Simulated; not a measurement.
**Li3VO4 (Pmn2_1): H_i (bond centre, by O), q = +1**

Aim: the structure, spin and electronic states of H_i (bond centre, by O) in Li3VO4 (Pmn2_1) with charge +1. The model is a cell of 64 host atoms with 1 H put in.

Main program and level: unnamed code; plane-wave PAW DFT, LDA; relaxation and single points of a defect supercell at fixed charge in a uniform background.

### Step 1. The starting structure

The cell holds 65 atoms: 24 Li, 8 V, 32 O and 1 H. Cell: a = 9.480 Å, b = 9.480 Å, c = 9.480 Å, α = 98.5°, β = 111.6°, γ = 119.0°. It derives from Li3VO4 (space group Pmn2_1). Nearest the centre at fractional (0.656, 0.585, 0.684): H65 at 0.00 Å, V32 at 0.85 Å, O52 at 0.86 Å, O61 at 2.12 Å, O56 at 2.16 Å, O47 at 2.16 Å, Li16 at 2.40 Å, Li10 at 2.41 Å. The cell carries charge +1.

The host's dielectric constants go in as inputs: (3.25, 3.13, 3.33) for the electrons alone, (6.65, 6.29, 7.70) with the ions, from a response run on this crystal (DFPT, PBEsol) at that run's own cell.

The cell's shortest repeat is 9.5 Å.

### Step 2. Geometry, LDA

Each atom starts 0.03 Å or so off its site in a random direction. Forces are taken at the zone centre alone. The cell holds 1 electron fewer than the neutral one, with a uniform background that keeps it neutral on the whole.

The input, qp1.relax_smeared/input.yaml:

```yaml
crystal:
  lattice:
    - [-6.18849639, 5.3281041, 4.81457782]
    - [6.18849639, -5.3281041, 4.81457782]
    - [6.18849639, 5.3281041, -4.81457782]
  atoms:
    - { symbol: Li, position: [0.33902081, 0.12914488, 0.45730093] }
    - { symbol: Li, position: [0.33902081, 0.62914488, 0.95730093] }
    - { symbol: Li, position: [0.83902081, 0.12914488, 0.95730093] }
    - { symbol: Li, position: [0.83902081, 0.62914488, 0.45730093] }
    - { symbol: Li, position: [0.42184395, 0.38171988, 0.29269907] }
    - { symbol: Li, position: [0.42184395, 0.88171988, 0.79269907] }
    - { symbol: Li, position: [0.92184395, 0.38171988, 0.79269907] }
    - { symbol: Li, position: [0.92184395, 0.88171988, 0.29269907] }
    - { symbol: Li, position: [0.42184395, 0.12914488, 0.04012407] }
    - { symbol: Li, position: [0.42184395, 0.62914488, 0.54012407] }
    - { symbol: Li, position: [0.92184395, 0.12914488, 0.54012407] }
    - { symbol: Li, position: [0.92184395, 0.62914488, 0.04012407] }
    - { symbol: Li, position: [0.33902081, 0.38171988, 0.70987593] }
    - { symbol: Li, position: [0.33902081, 0.88171988, 0.20987593] }
    - { symbol: Li, position: [0.83902081, 0.38171988, 0.20987593] }
    - { symbol: Li, position: [0.83902081, 0.88171988, 0.70987593] }
    - { symbol: Li, position: [0.09032445, 0.25564519, 0.33467926] }
    - { symbol: Li, position: [0.09032445, 0.75564519, 0.83467926] }
    - { symbol: Li, position: [0.59032445, 0.25564519, 0.83467926] }
    - { symbol: Li, position: [0.59032445, 0.75564519, 0.33467926] }
    - { symbol: Li, position: [0.17096593, 0.25564519, 0.91532074] }
    - { symbol: Li, position: [0.17096593, 0.75564519, 0.41532074] }
    - { symbol: Li, position: [0.67096593, 0.25564519, 0.41532074] }
    - { symbol: Li, position: [0.67096593, 0.75564519, 0.91532074] }
    - { symbol: V, position: [0.08521513, 0.00074878, 0.08446634] }
    - { symbol: V, position: [0.08521513, 0.50074878, 0.58446634] }
    - { symbol: V, position: [0.58521513, 0.00074878, 0.58446634] }
    - { symbol: V, position: [0.58521513, 0.50074878, 0.08446634] }
    - { symbol: V, position: [0.16628244, 0.00074878, 0.66553366] }
    - { symbol: V, position: [0.16628244, 0.50074878, 0.16553366] }
    - { symbol: V, position: [0.66628244, 0.00074878, 0.16553366] }
    - { symbol: V, position: [0.66628244, 0.50074878, 0.66553366] }
    - { symbol: O, position: [0.21600808, 0.16916639, 0.27390819] }
    - { symbol: O, position: [0.21600808, 0.66916639, 0.77390819] }
    - { symbol: O, position: [0.71600808, 0.16916639, 0.77390819] }
    - { symbol: O, position: [0.71600808, 0.66916639, 0.27390819] }
    - { symbol: O, position: [0.40996994, 0.32435988, 0.08561006] }
    - { symbol: O, position: [0.40996994, 0.82435988, 0.58561006] }
    - { symbol: O, position: [0.90996994, 0.32435988, 0.58561006] }
    - { symbol: O, position: [0.90996994, 0.82435988, 0.08561006] }
    - { symbol: O, position: [0.21600808, 0.44209989, 0.54684169] }
    - { symbol: O, position: [0.21600808, 0.94209989, 0.04684169] }
    - { symbol: O, position: [0.71600808, 0.44209989, 0.04684169] }
    - { symbol: O, position: [0.71600808, 0.94209989, 0.54684169] }
    - { symbol: O, position: [0.1452582, 0.44209989, 0.97609181] }
    - { symbol: O, position: [0.1452582, 0.94209989, 0.47609181] }
    - { symbol: O, position: [0.6452582, 0.44209989, 0.47609181] }
    - { symbol: O, position: [0.6452582, 0.94209989, 0.97609181] }
    - { symbol: O, position: [0.1452582, 0.16916639, 0.70315831] }
    - { symbol: O, position: [0.1452582, 0.66916639, 0.20315831] }
    - { symbol: O, position: [0.6452582, 0.16916639, 0.20315831] }
    - { symbol: O, position: [0.6452582, 0.66916639, 0.70315831] }
    - { symbol: O, position: [0.37265741, 0.05501311, 0.81764429] }
    - { symbol: O, position: [0.37265741, 0.55501311, 0.31764429] }
    - { symbol: O, position: [0.87265741, 0.05501311, 0.31764429] }
    - { symbol: O, position: [0.87265741, 0.55501311, 0.81764429] }
    - { symbol: O, position: [0.48736882, 0.05501311, 0.43235571] }
    - { symbol: O, position: [0.48736882, 0.55501311, 0.93235571] }
    - { symbol: O, position: [0.98736882, 0.05501311, 0.93235571] }
    - { symbol: O, position: [0.98736882, 0.55501311, 0.43235571] }
    - { symbol: O, position: [0.48874982, 0.32435988, 0.66438994] }
    - { symbol: O, position: [0.48874982, 0.82435988, 0.16438994] }
    - { symbol: O, position: [0.98874982, 0.32435988, 0.16438994] }
    - { symbol: O, position: [0.98874982, 0.82435988, 0.66438994] }
  supercell: [1, 1, 1]
  defects:
    - { interstitial: { symbol: H, position: [0.655632, 0.584557, 0.684134] } }
total_charge: 1
basis:
  ecutwfc: 420
  xc_grid: 2
hamiltonian:
  xc: lda
kpoints:
  mp_grid: { grid: [1, 1, 1] }
scf:
  occupations: { method: fermi_dirac, width: 0.01 }
  max_iter: 60
output:
  forces: true
  charged_corrections: { epsilon: [3.25, 3.13, 3.33], static_epsilon: [6.65, 6.29, 7.7] }
relax:
  f_tol: 0.01
  max_steps: 80
  random_displacement: { amplitude: 0.03, seed: 7 }
checkpoint:
  write: "../qp1.relax_smeared.run"
  compress: false
  write_wavefunctions: true
  write_every: 100000
```

Run with:

```sh
> dft run input.yaml --threads 4 --pin off --max-ram 7536MiB --backend cpu --events-out ev --progress --plain --runs-dir out
```

Numbers of over 12 decimals in the logs are rounded to 6 here.

The log of the run:

```text
[... repeated set-up lines and file paths are left out, and long positions are rounded to six places ...]
Engine: dft, x86_64-unknown-linux-gnu
Pseudopotentials: kind: paw
Pseudopotential: Li, paw, valence charge 3, recommended cutoff 420 eV (normal), Li.paw
Pseudopotential: V, paw, valence charge 13, recommended cutoff 420 eV (normal), V.paw
Pseudopotential: O, paw, valence charge 6, recommended cutoff 420 eV (normal), O.paw
Pseudopotential: H, paw, valence charge 1, recommended cutoff 420 eV (normal), H.paw
Functional definition: SPW92
  exchange = slater_x
  correlation = pw_c
Crystal: 65 atoms, lattice volume = 635.003 Å³
Basis set: ecut = 420 eV, 12421 PW (Γ), exchange–correlation on 128×128×128 points (8 copies of the dense FFT grid, shifted against one another)
Bands: 249, of which v1, the nominal top of the filled ones, is band 184 counted from 1 (183 counted from 0)
Symmetry: 1 space group operations
k-points: 1
Non-local potential: Li, projectors of the file, l = 0: 3, l = 1: 2, l = 2: 1
Non-local potential: V, projectors of the file, l = 0: 3, l = 1: 2, l = 2: 3, l = 3: 1
Non-local potential: O, projectors of the file, l = 0: 2, l = 1: 2, l = 2: 1
Non-local potential: H, projectors of the file, l = 0: 2, l = 1: 1
PAW form: soft (Blöchl's): semilocal exchange-correlation on the pseudo side does not see the compensation charge
PAW frozen core: V, regenerated for the run's functional, and the local potential with it (the file was generated under x = pbe(κ = 0.804, μ = 0.219515), c = pbe(β = 0.066725))
PAW frozen core: O, regenerated for the run's functional, and the local potential with it (the file was generated under x = pbe(κ = 0.804, μ = 0.219515), c = pbe(β = 0.066725))
PAW one-centre angular grid: Li, 110 points (default); XC on 64 Gauss nodes
PAW one-centre angular grid: V, 590 points (default); XC on 64 Gauss nodes
PAW one-centre angular grid: O, 110 points (default); XC on 64 Gauss nodes
PAW one-centre angular grid: H, 110 points (default); XC on 64 Gauss nodes
Initial density: superposition of atomic densities (neutral atoms scaled as one to the charged cell's electrons: chi_scale 0, normalization atom), corrected by the library's trained network
Initial wavefunctions: pseudopotential atomic-orbital guess
Functional: x = slater, c = lda
SCF iter   1: F=—  HF=-45570.094838 eV  |F-HF|=—  |Δ(HF+E_count)|=         —  Δρ=3.50e-2  dr2=9.15e0  ethr=1.77e-3  ⟨swp⟩=6.0  Hψ=1043  notcnv=0
preconditioner: auto → Resta (q_TF=auto, 2.491 Å⁻¹)  ε∞=5.0  [insulator: Δε(μ)=2.806 eV  Ē_g=11.856 eV  σ=0.010 eV  W_gap=1.00  n_scr=162 (ndim 8)  ℏωp=23.6 eV  f_vac=0.036  D(μ)=0.00/eV (n_scr^D=0)  ε∞_Penn≈5.0]
SCF iter   2: F=—  HF=-45569.894219 eV  |F-HF|=—  |Δ(HF+E_count)|=   2.01e-1  Δρ=3.79e-2  dr2=1.08e1  ethr=1.77e-3  ⟨swp⟩=3.0  Hψ=479  notcnv=0  defer=60
SCF iter   3: F=—  HF=-45568.482748 eV  |F-HF|=—  |Δ(HF+E_count)|=    1.41e0  Δρ=6.77e-3  dr2=5.61e-1  ethr=1.77e-3  ⟨swp⟩=3.0  Hψ=375  notcnv=0  defer=60
SCF iter   4: F=—  HF=-45568.242488 eV  |F-HF|=—  |Δ(HF+E_count)|=   2.40e-1  Δρ=4.09e-3  dr2=1.79e-1  ethr=1.52e-4  ⟨swp⟩=2.0  Hψ=468  notcnv=0  defer=60
SCF iter   5: F=—  HF=-45568.203324 eV  |F-HF|=—  |Δ(HF+E_count)|=   3.92e-2  Δρ=3.00e-3  dr2=8.14e-2  ethr=4.87e-5  ⟨swp⟩=3.0  Hψ=421  notcnv=0  defer=60
SCF iter   6: F=—  HF=-45568.189375 eV  |F-HF|=—  |Δ(HF+E_count)|=   1.39e-2  Δρ=2.43e-3  dr2=4.32e-2  ethr=2.21e-5  ⟨swp⟩=5.0  Hψ=673  notcnv=0  defer=60
SCF iter   7: F=—  HF=-45568.184093 eV  |F-HF|=—  |Δ(HF+E_count)|=   5.28e-3  Δρ=8.11e-4  dr2=4.45e-3  ethr=1.17e-5  ⟨swp⟩=5.0  Hψ=299  notcnv=0  defer=60
SCF iter   8: F=—  HF=-45568.183519 eV  |F-HF|=—  |Δ(HF+E_count)|=   5.74e-4  Δρ=3.24e-4  dr2=6.62e-4  ethr=1.21e-6  ⟨swp⟩=4.0  Hψ=326  notcnv=0  defer=60
SCF iter   9: F=—  HF=-45568.184501 eV  |F-HF|=—  |Δ(HF+E_count)|=   9.82e-4  Δρ=2.08e-4  dr2=3.24e-4  ethr=1.80e-7  ⟨swp⟩=2.0  Hψ=430  notcnv=0  defer=60
SCF iter  10: F=—  HF=-45568.184476 eV  |F-HF|=—  |Δ(HF+E_count)|=   2.53e-5  Δρ=1.08e-4  dr2=8.50e-5  ethr=8.80e-8  ⟨swp⟩=3.0  Hψ=380  notcnv=0  defer=60
SCF iter  11: F=—  HF=-45568.184458 eV  |F-HF|=—  |Δ(HF+E_count)|=   1.75e-5  Δρ=5.54e-5  dr2=2.27e-5  ethr=2.31e-8  ⟨swp⟩=4.0  Hψ=391  notcnv=0  defer=58
SCF iter  12: F=—  HF=-45568.184467 eV  |F-HF|=—  |Δ(HF+E_count)|=   8.97e-6  Δρ=2.16e-5  dr2=2.61e-6  ethr=6.16e-9  ⟨swp⟩=2.0  Hψ=275  notcnv=0  defer=58
SCF iter  13: F=-45568.184466 eV  HF=-45568.184467 eV  |F-HF|=1.34e-6  |Δ(HF+E_count)|=   1.87e-7  Δρ=1.55e-5  dr2=1.67e-6  ethr=6.79e-10  ⟨swp⟩=4.0  Hψ=622  notcnv=0
SCF 1 converged in 13 iterations: F = -45568.184466 eV  dr2 = 1.67e-6
  greatest PAW one-centre occupation: 1.008 electrons in one spin orbital (limit 2), on the V atom at site 31 (counted from 0), in its partial waves of l = 1
relax step   1: F+E_penalty+E_count = -45568.18446606 eV  Δ(F+E_penalty+E_count) = +0.000e0 eV  max|allowed force component| = 5.934e1 eV/Å  Δτ_max = 0.0000 Å  (13 SCF iters, dr2 threshold 2.50e-6 eV, accepted)
[... the SCF cycles and remarks between the steps are left out from here to the last step ...]
relax step   2: F+E_penalty+E_count = -45579.05172181 eV  Δ(F+E_penalty+E_count) = -1.087e1 eV  max|allowed force component| = 1.703e1 eV/Å  Δτ_max = 0.1871 Å  (8 SCF iters, dr2 threshold 1.00e-4 eV, accepted)
relax step   3: F+E_penalty+E_count = -45581.87610368 eV  Δ(F+E_penalty+E_count) = -2.824e0 eV  max|allowed force component| = 7.631e0 eV/Å  Δτ_max = 0.1492 Å  (7 SCF iters, dr2 threshold 1.00e-4 eV, accepted)
relax step   4: F+E_penalty+E_count = -45583.20735578 eV  Δ(F+E_penalty+E_count) = -1.331e0 eV  max|allowed force component| = 3.105e0 eV/Å  Δτ_max = 0.2000 Å  (8 SCF iters, dr2 threshold 1.00e-4 eV, accepted)
relax step   5: F+E_penalty+E_count = -45584.04475131 eV  Δ(F+E_penalty+E_count) = -8.374e-1 eV  max|allowed force component| = 2.441e0 eV/Å  Δτ_max = 0.1956 Å  (7 SCF iters, dr2 threshold 1.00e-4 eV, accepted)
relax step   6: F+E_penalty+E_count = -45584.60919349 eV  Δ(F+E_penalty+E_count) = -5.644e-1 eV  max|allowed force component| = 2.446e0 eV/Å  Δτ_max = 0.2000 Å  (7 SCF iters, dr2 threshold 1.00e-4 eV, accepted)
relax step   7: F+E_penalty+E_count = -45585.13777871 eV  Δ(F+E_penalty+E_count) = -5.286e-1 eV  max|allowed force component| = 3.924e0 eV/Å  Δτ_max = 0.1965 Å  (7 SCF iters, dr2 threshold 1.00e-4 eV, accepted)
relax step   8: F+E_penalty+E_count = -45585.93224915 eV  Δ(F+E_penalty+E_count) = -7.945e-1 eV  max|allowed force component| = 4.607e0 eV/Å  Δτ_max = 0.1953 Å  (8 SCF iters, dr2 threshold 1.00e-4 eV, accepted)
relax step   9: F+E_penalty+E_count = -45586.53203539 eV  Δ(F+E_penalty+E_count) = -5.998e-1 eV  max|allowed force component| = 2.382e0 eV/Å  Δτ_max = 0.1947 Å  (8 SCF iters, dr2 threshold 1.00e-4 eV, accepted)
relax step  10: F+E_penalty+E_count = -45586.81860226 eV  Δ(F+E_penalty+E_count) = -2.866e-1 eV  max|allowed force component| = 1.884e0 eV/Å  Δτ_max = 0.2000 Å  (7 SCF iters, dr2 threshold 1.00e-4 eV, accepted)
relax step  11: F+E_penalty+E_count = -45586.99739778 eV  Δ(F+E_penalty+E_count) = -1.788e-1 eV  max|allowed force component| = 6.336e-1 eV/Å  Δτ_max = 0.2000 Å  (8 SCF iters, dr2 threshold 1.00e-4 eV, accepted)
relax step  12: F+E_penalty+E_count = -45587.09833020 eV  Δ(F+E_penalty+E_count) = -1.009e-1 eV  max|allowed force component| = 3.753e-1 eV/Å  Δτ_max = 0.2000 Å  (8 SCF iters, dr2 threshold 4.54e-5 eV, accepted)
relax step  13: F+E_penalty+E_count = -45587.15169205 eV  Δ(F+E_penalty+E_count) = -5.336e-2 eV  max|allowed force component| = 7.252e-1 eV/Å  Δτ_max = 0.1924 Å  (8 SCF iters, dr2 threshold 1.59e-5 eV, accepted)
relax step  14: F+E_penalty+E_count = -45587.17830127 eV  Δ(F+E_penalty+E_count) = -2.661e-2 eV  max|allowed force component| = 2.158e-1 eV/Å  Δτ_max = 0.0896 Å  (6 SCF iters, dr2 threshold 1.00e-4 eV, accepted)
relax step  15: F+E_penalty+E_count = -45587.18328913 eV  Δ(F+E_penalty+E_count) = -4.988e-3 eV  max|allowed force component| = 1.093e-1 eV/Å  Δτ_max = 0.0439 Å  (8 SCF iters, dr2 threshold 4.12e-6 eV, accepted)
relax step  16: F+E_penalty+E_count = -45587.18775861 eV  Δ(F+E_penalty+E_count) = -4.469e-3 eV  max|allowed force component| = 5.009e-2 eV/Å  Δτ_max = 0.0303 Å  (8 SCF iters, dr2 threshold 1.06e-6 eV, accepted)
relax step  17: F+E_penalty+E_count = -45587.18824098 eV  Δ(F+E_penalty+E_count) = -4.824e-4 eV  max|allowed force component| = 4.448e-2 eV/Å  Δτ_max = 0.0208 Å  (8 SCF iters, dr2 threshold 5.27e-7 eV, accepted)
relax step  18: F+E_penalty+E_count = -45587.18853747 eV  Δ(F+E_penalty+E_count) = -2.965e-4 eV  max|allowed force component| = 1.135e-2 eV/Å  Δτ_max = 0.0097 Å  (7 SCF iters, dr2 threshold 4.15e-7 eV, accepted)
SCF iter   1: F=—  HF=-45587.187526 eV  |F-HF|=—  |Δ(HF+E_count)|=         —  Δρ=1.20e-4  dr2=5.91e-5  ethr=1.07e-7  ⟨swp⟩=4.0  Hψ=584  notcnv=0  defer=59
SCF iter   2: F=—  HF=-45587.188569 eV  |F-HF|=—  |Δ(HF+E_count)|=   1.04e-3  Δρ=6.86e-5  dr2=1.80e-5  ethr=1.60e-8  ⟨swp⟩=2.0  Hψ=353  notcnv=0  defer=59
SCF iter   3: F=—  HF=-45587.188567 eV  |F-HF|=—  |Δ(HF+E_count)|=   1.89e-6  Δρ=4.06e-5  dr2=8.10e-6  ethr=4.89e-9  ⟨swp⟩=2.0  Hψ=320  notcnv=0  defer=59
SCF iter   4: F=—  HF=-45587.188567 eV  |F-HF|=—  |Δ(HF+E_count)|=   7.67e-7  Δρ=2.09e-5  dr2=2.97e-6  ethr=2.20e-9  ⟨swp⟩=2.0  Hψ=319  notcnv=0  defer=59
SCF iter   5: F=—  HF=-45587.188566 eV  |F-HF|=—  |Δ(HF+E_count)|=   4.18e-7  Δρ=4.69e-6  dr2=1.26e-7  ethr=8.08e-10  ⟨swp⟩=2.0  Hψ=299  notcnv=0  defer=59
SCF iter   6: F=-45587.188566 eV  HF=-45587.188566 eV  |F-HF|=6.75e-8  |Δ(HF+E_count)|=   1.06e-8  Δρ=3.52e-6  dr2=8.35e-8  ethr=2.72e-11  ⟨swp⟩=4.0  Hψ=622  notcnv=0
SCF 19 converged in 6 iterations: F = -45587.188566 eV  dr2 = 8.35e-8
relax step  19: F+E_penalty+E_count = -45587.18856606 eV  Δ(F+E_penalty+E_count) = -2.859e-5 eV  max|allowed force component| = 2.141e-3 eV/Å  Δτ_max = 0.0019 Å  (6 SCF iters, accepted)
NSCF: frozen V_eff on 1 k-points
the band table was solved once a step of the walk had ended and its energy, with any forces and stress, was formed, with the checks that follow a solve (958 applications of the Hamiltonian). They found nothing against the state; [...]
SCF converged after 6 iterations
Free energy (F): -45587.188566 eV
Harris-Foulkes:  -45587.188566 eV  (|F-HF|=6.75e-8)
Internal energy: -45587.188566 eV  (E = F + TS)
E sigma→0 (E₀):  -45587.188566 eV
Fermi energy:    5.087568 eV
--- Per-component energies (eV) ---
  E_band       = -4811.689644
  E_kinetic    = 8842.744143
  E_local      = -28283.133923  (includes V_loc(G=0)·N_el)
  E_nonlocal   = 444.162163
  E_hartree    = 10926.244870
  E_xc         = -3625.834816
  E_vxc        = -4656.245827  (∫ρ·V_xc dr)
  E_paw        = -13628.230504  (= ΣΔE_a)
  E_vpaw       = -3011.780635  (= ΣTr[D̂ρ^β])
  E_aug_tail   = 0.080802  (compensation charges beyond the density's cutoff)
  E_ewald      = -20269.091988
  E_core_change = 5.870686  (= ΣΔE_core)
  E_smearing   = -0.000000  (= −TS)
  E_closure    = 0.000000  (closes the sum)
  E_deformation_potential = 15.906448  (in the stress; not in F)
  Σ components = -45587.188566   (vs F -45587.188566, Δ=0.00e0)
--- Forces (eV/Å), atoms counted from 1 ---
  atom   1  Li    -0.00045936     0.00005812    -0.00027971
  atom   2  Li     0.00036381     0.00039666     0.00026401
  [... 7 atoms left out ...]
  atom  10  Li     0.00078336     0.00006570     0.00006361
  [... 2 atoms left out ...]
  atom  13  Li    -0.00017851     0.00000959    -0.00005579
  [... 2 atoms left out ...]
  atom  16  Li     0.00084913     0.00036921    -0.00048877
  [... 7 atoms left out ...]
  atom  24  Li     0.00077327    -0.00026142     0.00040596
  [... 7 atoms left out ...]
  atom  32  V      0.00122220    -0.00162704     0.00017102
  [... 14 atoms left out ...]
  atom  47  O     -0.00040142    -0.00080539     0.00025479
  [... 4 atoms left out ...]
  atom  52  O     -0.00123626     0.00152960    -0.00088482
  [... 3 atoms left out ...]
  atom  56  O      0.00028632     0.00152851    -0.00028762
  [... 4 atoms left out ...]
  atom  61  O      0.00053213    -0.00031484    -0.00030553
  [... 3 atoms left out ...]
  atom  65  H      0.00028193    -0.00214087     0.00099523
  max |Σ_I F_I| component: 3.32e-5 eV/Å
--- Charged-cell corrections in eV (Makov–Payne, q = +1.000 e, ε = [6.650, 6.290, 7.700]) ---
  F (periodic)     = -45587.188566  (uncorrected; the corrections below are reported, never added to it)
  E_corr1          = +0.351891  (monopole, q²α_M/2ε̄L, of the cell on which ε is isotropic)
  F Makov-Payne    = -45586.836675  (F + E_corr1; no measured alignment; for a localised charge, not one spread in a band: unchecked)
  no potential alignment in this run, which stands beside a crystal: run the host's input off dft write-host-input, and read the two finished runs by dft place-levels (neither reads a slab, a wire or a sheet, whose cell leaves a vacuum)
--- Band table (eV) ---
  k-point 0: bands = ["-59.6721", "-59.1972", "-59.1754", "-59.0392", [... 241 left out ...] "14.3155", "14.3800", "14.5127", "14.6298"]
--- Relaxed structure (19 steps of the walk, 19 accepted, 0 SCFs on fresh bases) ---
  F+E_penalty+E_count = -45587.18856606 eV   max|allowed force component| = 2.141e-3 eV/Å
  atoms:
    - { symbol: Li, position: [0.340448, 0.123750, 0.456707] }
    - { symbol: Li, position: [0.339006, 0.626620, 0.958185] }
    [... 7 atoms left out ...]
    - { symbol: Li, position: [0.386875, 0.608945, 0.527053] }
    [... 2 atoms left out ...]
    - { symbol: Li, position: [0.326421, 0.370055, 0.711263] }
    [... 2 atoms left out ...]
    - { symbol: Li, position: [0.926342, 0.967066, 0.727594] }
    [... 7 atoms left out ...]
    - { symbol: Li, position: [0.667533, 0.755115, 0.915725] }
    [... 7 atoms left out ...]
    - { symbol: V, position: [0.664133, 0.500366, 0.661436] }
    [... 14 atoms left out ...]
    - { symbol: O, position: [0.645551, 0.439053, 0.477227] }
    [... 4 atoms left out ...]
    - { symbol: O, position: [0.634847, 0.676871, 0.689259] }
    [... 3 atoms left out ...]
    - { symbol: O, position: [0.866248, 0.553710, 0.813589] }
    [... 4 atoms left out ...]
    - { symbol: O, position: [0.489582, 0.329184, 0.663570] }
    [... 3 atoms left out ...]
    - { symbol: H, position: [0.668568, 0.762418, 0.633946] }
```

Elapsed: 59 s, on 4 threads of Intel Xeon Platinum 8488C (Sapphire Rapids), shared host; peak memory 0.85 GiB.

[end of part 1 of 2]

[Logs are printed without paths, hosts, clocks, repeated set-up lines and the standing remarks that a program may print on its own settings, such as how far it seeks lower states.]

[Hosts, paths, dates, database ids (printed as entryN), source tags and the programs' standing remarks are cut or masked in the printed files.]

[A defect's name tells the site on which it was built; relaxed atoms can leave that site.]

[For some hosts the program warned that the k-mesh of the response run may be too coarse for force constants and the static dielectric constant; such warnings are not shown here.]
